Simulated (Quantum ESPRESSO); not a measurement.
**Tuning a hybrid functional on Germanium**

Aim: the gap of Germanium for a series of mixing parameters, and the slope.

Program: Quantum ESPRESSO 7.5. Level of theory: DFT PBE, scalar-relativistic, plane waves, PseudoDojo norm-conserving pseudopotentials, table sr-pbe-0.4.1-standard, in the first sound run; inputs show where later runs differ. Results are calculated unless marked as measured.

Report form: the programs' logs are mostly left out.

## 1. The starting structure

The structure is cubic, space group Fd-3m (No. 227). Conventional cell: a = 5.658 Å, b = 5.658 Å, c = 5.658 Å, α = 90.00°, β = 90.00°, γ = 90.00°. Nearest to Ge lie 4 Ge at 2.45 Å.

## 2. Ground state

The semilocal ground state, on a finer mesh, as the point of departure.

scf.in

```
&control
   calculation = 'scf'
   prefix = 'x'
   outdir = './tmp'
   pseudo_dir = './pseudo'
   tprnfor = .true.
   tstress = .true.
/
&system
   ibrav = 0
   nat = 2
   ntyp = 1
   ecutwfc = 78.0
   occupations = 'smearing'
   smearing = 'mv'
   degauss = 0.02
/
&electrons
   conv_thr = 1.0d-12
   mixing_beta = 0.7
   electron_maxstep = 100
/
ATOMIC_SPECIES
 Ge     72.6300  Ge.upf
CELL_PARAMETERS angstrom
     0.000000000    2.828910000    2.828910000
     2.828910000    0.000000000    2.828910000
     2.828910000    2.828910000    0.000000000
ATOMIC_POSITIONS crystal
 Ge     0.500000000   0.500000000   0.500000000
 Ge     0.750000000   0.750000000   0.750000000
K_POINTS automatic
 12 12 12 0 0 0
```

Run with:

```bash
$ OMP_NUM_THREADS=1 mpirun -n 8 pw.x -nk 8 -in scf.in > scf.out
```

Elapsed: 11 s, on 8 MPI ranks of Arm Neoverse V2, shared host; peak memory 0.08 GiB; 84 s of CPU time.

This step gave:

| Item | Value |
| --- | --- |
| free energy | -4861.0878 eV |
| energy per atom | -2430.5439 eV |
| volume per atom | 22.64 Å³ |
| pressure | 3.731 GPa |
| gap on the ground-state mesh | 0.03160 eV |

The run ends at a pressure of 3.73 GPa.

## 3. Hybrid run, α = 0.01

A share α of the semilocal exchange (in the screened form, of its short-range part) is replaced by exact exchange; cell, mesh and files are the same in all hybrid runs, which are listed by α.

This step: DFT PBE0-type hybrid, scalar-relativistic, plane waves, PseudoDojo norm-conserving pseudopotentials, table sr-pbe-0.4.1-standard (Quantum ESPRESSO 7.5).

scf.in: that of step 2 with these lines changed.

```diff
@@ -5,4 +5,4 @@
    pseudo_dir = './pseudo'
-   tprnfor = .true.
-   tstress = .true.
+   tprnfor = .false.
+   tstress = .false.
 /
@@ -13,8 +13,14 @@
    ecutwfc = 78.0
+   input_dft = 'pbe0'
    occupations = 'smearing'
-   smearing = 'mv'
-   degauss = 0.02
+   smearing = 'gaussian'
+   degauss = 0.001
+   nqx1 = 6
+   nqx2 = 6
+   nqx3 = 6
+   ecutfock = 117
+   exx_fraction = 0.01
 /
 &electrons
-   conv_thr = 1.0d-12
+   conv_thr = 1.0d-08
    mixing_beta = 0.7
@@ -32,2 +38,2 @@
 K_POINTS automatic
- 12 12 12 0 0 0
+ 6 6 6 0 0 0
```

It took 3.8 min on 8 MPI ranks; peak memory 2 GiB.

Numbers from this step:

* free energy: -4853.8909 eV
* energy per atom: -2426.9454 eV
* gap on the mesh of this run: 0.07610 eV

At α = 0.01 the gap is 0.076 eV.

## 4. Hybrid run, α = 0.05

The geometry of step 3 again, with the exact exchange changed.

scf.in: that of step 3 with these lines changed.

```diff
@@ -21,3 +21,3 @@
    ecutfock = 117
-   exx_fraction = 0.01
+   exx_fraction = 0.05
 /
```

It took 4.9 min on 8 MPI ranks; peak memory 2 GiB; 39 min of CPU time.

At α = 0.05 the gap is 0.255 eV, +179 meV from α = 0.01.

## 5. Hybrid run, α = 0.1

The geometry of step 4 again, with the exact exchange changed.

scf.in: that of step 4 with these lines changed.

```diff
@@ -21,3 +21,3 @@
    ecutfock = 117
-   exx_fraction = 0.05
+   exx_fraction = 0.1
 /
```

The job ended after 4.8 min (8 MPI ranks; peak memory 2 GiB; 38 min of CPU time).

At α = 0.1 the gap is 0.487 eV, +232 meV from α = 0.05.

## 6. Hybrid run, α = 0.15

The geometry of step 5 again, with the exact exchange changed.

scf.in: that of step 5 with these lines changed.

```diff
@@ -21,3 +21,3 @@
    ecutfock = 117
-   exx_fraction = 0.1
+   exx_fraction = 0.15
 /
```

Elapsed: 6.9 min, on 8 MPI ranks; peak memory 2 GiB.

At α = 0.15 the gap is 0.729 eV, +242 meV from α = 0.1.

## 7. Hybrid run, α = 0.2

The geometry of step 6 again, with the exact exchange changed.

scf.in: that of step 6 with these lines changed.

```diff
@@ -21,3 +21,3 @@
    ecutfock = 117
-   exx_fraction = 0.15
+   exx_fraction = 0.2
 /
```

Run time: 6.4 min. Hardware: 8 MPI ranks; peak memory 2 GiB.

At α = 0.2 the gap is 0.979 eV, +251 meV from α = 0.15.

## 8. Hybrid run, α = 0.25

The geometry of step 7 again, with the exact exchange changed.

scf.in: that of step 7 with these lines changed.

```diff
@@ -21,3 +21,3 @@
    ecutfock = 117
-   exx_fraction = 0.2
+   exx_fraction = 0.25
 /
```

It took 7.3 min on 8 MPI ranks; peak memory 2 GiB.

At α = 0.25 the gap is 1.239 eV, +260 meV from α = 0.2.

## 9. Hybrid run, α = 0.3

The geometry of step 8 again, with the exact exchange changed.

scf.in: that of step 8 with these lines changed.

```diff
@@ -21,3 +21,3 @@
    ecutfock = 117
-   exx_fraction = 0.25
+   exx_fraction = 0.3
 /
```

It took 7.6 min on 8 MPI ranks; peak memory 2 GiB.

At α = 0.3 the gap is 1.507 eV, +268 meV from α = 0.25.

## 10. Hybrid run, α = 0.35

Against step 9, at the same geometry, the exact exchange changes.

scf.in: that of step 9 with these lines changed.

```diff
@@ -21,3 +21,3 @@
    ecutfock = 117
-   exx_fraction = 0.3
+   exx_fraction = 0.35
 /
```

Elapsed: 8.8 min, on 8 MPI ranks; peak memory 2 GiB.

At α = 0.35 the gap is 1.783 eV, +276 meV from α = 0.3.

## 11. Hybrid run, α = 0.4

The geometry of step 10 again, with the exact exchange changed.

scf.in: that of step 10 with these lines changed.

```diff
@@ -21,3 +21,3 @@
    ecutfock = 117
-   exx_fraction = 0.35
+   exx_fraction = 0.4
 /
```

Elapsed: 9 min, on 8 MPI ranks; peak memory 2 GiB; 72 min of CPU time.

At α = 0.4 the gap is 2.067 eV, +284 meV from α = 0.35.

## 12. Hybrid run, α = 0.45

The geometry of step 11 again, with the exact exchange changed.

scf.in: that of step 11 with these lines changed.

```diff
@@ -21,3 +21,3 @@
    ecutfock = 117
-   exx_fraction = 0.4
+   exx_fraction = 0.45
 /
```

The job ended after 9.8 min (8 MPI ranks; peak memory 2 GiB).

At α = 0.45 the gap is 2.359 eV, +292 meV from α = 0.4.

## 13. What came out

```json
{
  "α = 0.01": "gap 0.076 eV",
  "α = 0.05": "gap 0.255 eV",
  "α = 0.1": "gap 0.487 eV",
  "α = 0.15": "gap 0.729 eV",
  "α = 0.2": "gap 0.979 eV",
  "α = 0.25": "gap 1.239 eV",
  "α = 0.3": "gap 1.507 eV",
  "α = 0.35": "gap 1.783 eV",
  "α = 0.4": "gap 2.067 eV",
  "α = 0.45": "gap 2.359 eV"
}
```

**Reading.** The gap grows almost linearly with the share α of exact exchange: E_g = -0.02 eV + 5.19 eV · α, with a largest miss of 49 meV. A measured value of 0.807 eV (direct gap E0 (Gamma7c-Gamma8v); arxiv:2109.02782) is met at α ≈ 0.17. That share also absorbs what the calculation lacks: zero-point and thermal shifts, excitons and spin–orbit coupling. The exchange is unscreened, so its long-range part is mixed in too and converges slowly with the mesh. The gap is read on the 6×6×6 mesh, with exchange summed on 6×6×6 points; an extremum off the mesh would lower it, and a coarse exchange sum shifts gap and slope. Total energies of these runs are not comparable with the semilocal one. The pseudopotentials and their core corrections were made with PBE. Spin–orbit coupling is left out.

[Launcher and loader lines and one remark on files are left out of these logs.]

[Logs are printed without paths, hosts, clocks, repeated set-up lines and the standing remarks that a program may print on its own settings, such as how far it seeks lower states.]

[Hosts, paths, dates, database ids (printed as entryN), source tags and the programs' standing remarks are cut or masked in the printed files.]
